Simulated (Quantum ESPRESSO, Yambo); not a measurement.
An input for Quantum ESPRESSO 7.5 (CsI (Pm-3m)):

```
&control
  calculation = 'nscf'
  prefix = 'x'
  outdir = 'o'
  pseudo_dir = 'pseudo'
/
&system
  ibrav = 0
  nat = 2
  ntyp = 2
  ecutwfc = 76.0
  nbnd = 157
  force_symmorphic = .true.
/
&electrons
  conv_thr = 1e-9
  electron_maxstep = 80
  diago_full_acc = .true.
  diago_thr_init = 5e-6
/
ATOMIC_SPECIES
  Cs 132.91 Cs.upf
  I 126.9 I.upf
CELL_PARAMETERS angstrom
  4.5667000000 0.0000000000 0.0000000000
  0.0000000000 4.5667000000 0.0000000000
  0.0000000000 0.0000000000 4.5667000000
ATOMIC_POSITIONS crystal
  Cs 0.0000000000 0.0000000000 0.0000000000
  I 0.5000000000 0.5000000000 0.5000000000
K_POINTS automatic
  4 4 4 0 0 0
```

```sh
OMP_NUM_THREADS=1 mpirun -n 4 pw.x -nk 4 -in pw.in > pw.out
```

**Question.** How long will it take on 4 MPI ranks of Arm Neoverse V1, shared host, and how much memory?

It took 38 s; on shared hardware allow 19 s to 76 s. Peak host memory was 0.6 GiB.

[Paths, hosts, dates, memory and timing lines, banners, echoed tables and standing remarks are left out of the program output.]

[Logs are printed without paths, hosts, clocks, repeated set-up lines and the standing remarks that a program may print on its own settings, such as how far it seeks lower states.]

[Runs of the session that timed out or met a known fault of the program may be left out.]

[Hosts, paths, dates, database ids (printed as entryN), source tags and the programs' standing remarks are cut or masked in the printed files.]
